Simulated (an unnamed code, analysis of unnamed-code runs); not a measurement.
# V_O (site 2) in Li3VO4 (Pmn2_1): charge-transition levels and formation energies

Aim: at which Fermi levels does V_O (site 2) in Li3VO4 (Pmn2_1) change its charge? The model is a cell of 64 host atoms with 1 O taken out.

Program: the unnamed code. Level of theory: place-levels on r2SCAN runs: charge-transition levels and formation energies with image-charge correction and potential alignment at the atomic sites. Results are calculated unless marked as measured.

### Step 1. Starting point

The cell holds 63 atoms: 24 Li, 8 V and 31 O. Cell: a = 9.645 Å, b = 9.645 Å, c = 9.645 Å, α = 98.7°, β = 111.7°, γ = 118.6°. It derives from Li3VO4 (space group Pmn2_1). Nearest the centre at fractional (0.370, 0.555, 0.316): V30 at 1.71 Å, Li10 at 1.96 Å, Li5 at 1.96 Å, Li20 at 1.98 Å, O62 at 2.78 Å, O45 at 2.82 Å, O50 at 2.82 Å, Li17 at 2.96 Å.

Known beforehand: the electronic dielectric constant, (3.25, 3.13, 3.33), and the static one, (6.65, 6.29, 7.70), from a response run on this crystal (DFPT, PBEsol) at that run's own cell.

The cell's shortest repeat is 9.6 Å.

### Step 2. Charge states

Levels follow from differences of total energies between charge states, each relaxed by itself.

Each atom starts 0.08 Å or so off its site in a random direction: a symmetric start keeps its symmetry, and would miss off-centre moves and Jahn–Teller distortions. Forces are taken at the zone centre alone. The cell holds 1 electron fewer than the neutral one, with a uniform background that keeps it neutral on the whole. The electron count is odd, so at least one spin is unpaired; this run locks the moment at 1 μB.

The sampling was tested on the host first: at the k-points planned (1x1x1 Gamma-centred) its energy lies 0.001 eV an atom from the dense-mesh value, under the bound of 0.02 eV set for this test; that bounds the host's error, not the defect's.

One of the inputs; charge, spin and start change from state to state.

qp1_M1.relax_smeared/input.yaml

```yaml
crystal:
  lattice:
    - [-6.2844869, 5.41217484, 4.92432157]
    - [6.2844869, -5.41217484, 4.92432157]
    - [6.2844869, 5.41217484, -4.92432157]
  atoms:
    - { symbol: Li, position: [0.33880378, 0.1286478, 0.4576723] }
    - { symbol: Li, position: [0.33880378, 0.6286478, 0.9576723] }
    - { symbol: Li, position: [0.83880378, 0.1286478, 0.9576723] }
[... 2 atom lines left out ...]
    - { symbol: Li, position: [0.42097551, 0.88113148, 0.7923277] }
[... 4 atom lines left out ...]
    - { symbol: Li, position: [0.92097551, 0.1286478, 0.53984402] }
[... 3 atom lines left out ...]
    - { symbol: Li, position: [0.83880378, 0.38113148, 0.21015598] }
[... 2 atom lines left out ...]
    - { symbol: Li, position: [0.08879909, 0.75507527, 0.83372382] }
[... 2 atom lines left out ...]
    - { symbol: Li, position: [0.17135144, 0.25507527, 0.91627618] }
    - { symbol: Li, position: [0.17135144, 0.75507527, 0.41627618] }
[... 8 atom lines left out ...]
    - { symbol: V, position: [0.66568185, 0.00055378, 0.16512807] }
[... 2 atom lines left out ...]
    - { symbol: O, position: [0.215324, 0.66780963, 0.77225505] }
[... 2 atom lines left out ...]
    - { symbol: O, position: [0.41329256, 0.32699983, 0.08629273] }
    - { symbol: O, position: [0.41329256, 0.82699983, 0.58629273] }
    - { symbol: O, position: [0.91329256, 0.32699983, 0.58629273] }
[... 2 atom lines left out ...]
    - { symbol: O, position: [0.215324, 0.94306896, 0.04751438] }
[... 2 atom lines left out ...]
    - { symbol: O, position: [0.14555458, 0.44306896, 0.97774495] }
    - { symbol: O, position: [0.14555458, 0.94306896, 0.47774495] }
[... 1 atom line left out ...]
    - { symbol: O, position: [0.64555458, 0.94306896, 0.97774495] }
[... 2 atom lines left out ...]
    - { symbol: O, position: [0.64555458, 0.16780963, 0.20248562] }
[... 1 atom line left out ...]
    - { symbol: O, position: [0.37026709, 0.05461125, 0.81565584] }
[... 8 atom lines left out ...]
    - { symbol: O, position: [0.4907071, 0.82699983, 0.16370727] }
    - { symbol: O, position: [0.9907071, 0.32699983, 0.16370727] }
    - { symbol: O, position: [0.9907071, 0.82699983, 0.66370727] }
  supercell: [1, 1, 1]
  defects: [{ vacancy: 53 }]
total_charge: 1
basis:
  ecutwfc: 500
  xc_grid: 2
hamiltonian:
  xc: r2scan
kpoints:
  mp_grid: { grid: [1, 1, 1] }
magnetization:
  spin_polarized: true
  initial_magnetization: 1
  spin_locking: { lock_magnetization: hard }
scf:
  occupations: { method: fermi_dirac, width: 0.01 }
  max_iter: 80
output:
  forces: true
  charged_corrections: { epsilon: [3.25, 3.13, 3.33], static_epsilon: [6.65, 6.29, 7.7] }
relax:
  f_tol: 0.01
  max_steps: 80
  random_displacement: { amplitude: 0.08, seed: 7 }
checkpoint:
  write: "../qp1_M1.relax_smeared.run"
  compress: false
  write_wavefunctions: true
  write_every: 100000
```

The run is started by

```sh
> dft run input.yaml --threads 4 --pin off --max-ram 7536MiB --backend cpu --events-out ev --progress --plain --runs-dir out
```

The run of this state that the levels use, under r2SCAN:

qp1_M1.point/input.yaml

```yaml
crystal:
  checkpoint: "../qp1_M1.relax_smeared.run"
  host: checkpoint
total_charge: 1
basis:
  ecutwfc: 500
  xc_grid: 2
hamiltonian:
  xc: r2scan
kpoints:
  mp_grid: { grid: [1, 1, 1] }
magnetization:
  spin_polarized: true
  initial_magnetization: 1
  spin_locking: { lock_magnetization: hard }
scf:
  occupations: { method: fermi_dirac, width: 0.01 }
  max_iter: 80
output:
  forces: true
  eigenvalues: true
  charged_corrections:
    epsilon: [3.25, 3.13, 3.33]
    static_epsilon: [6.65, 6.29, 7.7]
    defect_position: [0.370267, 0.554611, 0.315656]
  eigenstates: { localisation: true }
  populations: true
  efg: {}
  band_densities: [{ bands: [v1, v1] }, { bands: [c1, c1] }]
  write_density: true
  write_potential: true
  volumetric_format: npy
checkpoint:
  read: "../qp1_M1.relax_smeared.run"
  write: "../qp1_M1.point.run"
  compress: false
  write_wavefunctions: false
  write_every: 100000
```

Relaxations under r2SCAN at the zone centre alone; times on 4 threads of Intel Xeon Platinum 8488C (Sapphire Rapids), shared host:

```
charge  moment (μB)  occupations    outcome  steps  largest displacement against the far atoms (Å)     time
    +1            1  fermi-dirac  converged      7                                            0.58  1.9 min
     0            0  fermi-dirac  converged      7                                            0.21     42 s
```

Single points under r2SCAN at the zone centre alone; times on 4 threads of Intel Xeon Platinum 8488C (Sapphire Rapids), shared host:

```csv
charge,moment (μB),occupations,outcome,time
+1,1,fermi-dirac,converged,20 s
0,0,fermi-dirac,converged,4.2 s
```

Distances (Å) from the ideal centre to the nearest atoms after relaxation with r2SCAN:

```csv
charge,moment (μB),1.,2.,3.,4.,5.,6.
0,0,V 1.92,Li 2.06,Li 2.08,Li 2.17,O 2.79,O 2.83
+1,1,V 1.93,Li 2.30,Li 2.31,Li 2.55,O 2.80,O 2.86
```

### Step 3. place-levels, r2SCAN

A charged cell interacts with its images and the background, and its potential has another zero than the host's. place-levels removes the first by a point-charge model, screened by the static dielectric constant since the ions have relaxed around the charge, and the second by comparing potentials at atoms far from the defect.

The host is a run of the defect-free crystal in the same cutoffs, grids and k-points, so that basis and sampling errors cancel in part in the differences. Its band edges come from a run of the primitive cell that searches the zone for them. Chemical potentials are energies per atom of O (O2 molecule), run with the same functional and cutoff.

levels.point.yaml

```yaml
host:
  run: host.point.run
  levels_from: { run: edges.point.run }
states: [qp1_M1.point.run, q0.point.run]
geometry_from:
  qp1_M1.point.run: qp1_M1.relax_smeared.run
  q0.point.run: q0.relax_smeared.run
  host.point.run: host.relax.run
chemical_potentials:
  O:
    energy: -565.983079
    dataset: "<sha256 of the dataset>"
epsilon: [3.25, 3.13, 3.33]
static_epsilon: [6.65, 6.29, 7.7]
vertical:
  - { from: qp1_M1.point.run, to: qp1_M1.point_neutral.run }
```

The run is started by

```sh
> dft place-levels levels.point.yaml -- --threads 4 --pin off --max-ram 7536MiB
```

Numbers of over 12 decimals in the logs are rounded to 6 here.

Log:

```text
[... repeated set-up lines and file paths are left out, and long positions are rounded to six places ...]
(+1/0) 3.065 eV above the valence edge, 1.385 eV under the conduction edge
formation energy of charge +1: +2.694 eV with the Fermi level at the valence edge
formation energy of charge 0: +5.759 eV with the Fermi level at the valence edge
vertical +1 to 0: no energy, since no alignment is typed
  the change from vertical[0].from (qp1_M1.point.run) to vertical[0].to (qp1_M1.point_neutral.run): by its potential at epsilon [3.25, 3.13, 3.33] it stands at 0.235 0.509 0.205, with an rms radius of about 1.6 Å (1.2 0.4 0.9 Å across the planes of the cell's [...]
  edges by r2scan of host.levels_from (edges.point.run), its mesh sampled to repeats of 27.06 Å (the valence edge +0.066 eV and the conduction edge -0.002 eV from those of the host's own run), gap 4.451 eV; the host is sampled to repeats of 9.65 Å
  the defect's cells are sampled to repeats of 9.65 Å, like sampling
  charge +1: -45968.7233 eV with its correction of +0.196 eV, at epsilon [6.65, 6.29, 7.7], aligned at sites: -0.1496 eV, mean over 22 atomic sites at or beyond 4.82 Å from the host's site at [0.3702, 0.5546, 0.3156] by the defect at [0.3703, 0.5546, 0.3157], [...]
  charge 0: +0.000 eV for its dipole among its images, +0.000 omitted
  of states[0] (qp1_M1.point.run): its only k-point is the zone centre, where a defect's energies can be off by tenths of an eV or more: see "From the zone centre to a mesh" in the quickstart; [...]
  of states[1] (q0.point.run): its only k-point is the zone centre, where a defect's energies can be off by tenths of an eV or more: see "From the zone centre to a mesh" in the quickstart
  of vertical[0].from (qp1_M1.point.run): its only k-point is the zone centre, where a defect's energies can be off by tenths of an eV or more: see "From the zone centre to a mesh" in the quickstart; stability_check_not_made
  of vertical[0].to (qp1_M1.point_neutral.run): its only k-point is the zone centre, where a defect's energies can be off by tenths of an eV or more: see "From the zone centre to a mesh" in the quickstart
```

Wall time 0.21 s (4 threads of Intel Xeon Platinum 8488C (Sapphire Rapids), shared host).

Levels between the charges placed, in eV above the valence top:

```csv
,gap (eV),(+1/0)
r2SCAN,4.45,3.07
```

Corrections by state:

```csv
charge,moment (μB),image terms and alignment (eV),band filling (eV),ε used,"over the lowest of its charge, as the program ranks them, band filling apart (eV)"
+1,1.0,0.196,-,"principal values (6.29, 6.65, 7.70)",0.000
0,0.0,0.000,-,-,0.000
```

The charged structures listed were also run neutral, and place-levels reads from each pair, by the potential or the spins, how wide the charge is by which they differ; that can be the carrier of either run.

```
charge  rms radius (Å)  spread where it is widest against the cell (Å)  wide from (Å)  reading
    +1             1.6                                            1.23           1.26   narrow
```

The neutral runs of these pairs need not share the spin of the lowest neutral state, and very wide values only mean spread over the cell.

From the program's caveats on the states, each cut to its opening words:

- charge +1 (1 μB), 0: its only k-point is the zone centre, where a defect's energies can be off by tenths of an eV or more
- charge +1 (1 μB): the far atoms show a dipole or second moment of the defect's charge, for which the correction takes or leaves out 0.066 eV: further moments aren't read, and [...]
- charge +1 (1 μB): flagged: stability check not made

Chemical potentials of the elements' reference phases, run alike. Formation energy by charge state (elemental references; gap 4.45 eV):

```
charge  at valence top (eV)  at conduction bottom (eV)  correction included (eV)
    +1                 2.69                       7.14                      0.20
     0                 5.76                       5.76                      0.00
```

| Fermi level (eV) | lowest formation energy (eV) |
| --- | --- |
| 0.00 | 2.69 |
| 0.40 | 3.10 |
| 0.81 | 3.50 |
| 1.21 | 3.91 |
| 1.62 | 4.31 |
| 2.02 | 4.72 |
| 2.43 | 5.12 |
| 2.83 | 5.53 |
| 3.24 | 5.76 |
| 3.64 | 5.76 |
| 4.05 | 5.76 |
| 4.45 | 5.76 |

### Step 4. What came out

| Property | Result |
| --- | --- |
| gap of the host | 4.45 eV (r2SCAN) |
| level (plus 1/0) | 3.07 eV above the valence top |
| lowest of the charges placed, just above the valence top (0.02 eV) | +1 |
| lowest of the charges placed, just below the conduction bottom (0.02 eV) | 0 |
| lowest formation energy at mid-gap of the charges run, elemental references | 4.92 eV |

What this shows: Of the charges placed (0 and +1), the lowest changes at 3.07 eV (+1/0) above the valence top, in a gap of 4.45 eV. Charges above +1 and below 0 were not placed, so these runs say nothing of levels that involve them. States placed: +1 at 1 μB; 0 at 0 μB. Other spin states or structures, where not listed, weren't placed. Limits: sampling at the zone centre alone can move energies of charged and open-shell states by tenths of an eV or more in cells of this size; r2SCAN makes the gap too small and tends to spread out bound carriers; where a gas molecule sets a chemical potential or the host's formation energy, its binding is uncorrected.

[Logs are printed without paths, hosts, clocks, repeated set-up lines and the standing remarks that a program may print on its own settings, such as how far it seeks lower states.]

[Hosts, paths, dates, database ids (printed as entryN), source tags and the programs' standing remarks are cut or masked in the printed files.]

[Where a table of states has a column of steps, it counts the stored structures, which are thinned; the runs took as many ionic steps or more.]

[A defect's name tells the site on which it was built; relaxed atoms can leave that site.]

[For some hosts the program warned that the k-mesh of the response run may be too coarse for force constants and the static dielectric constant; such warnings are not shown here.]
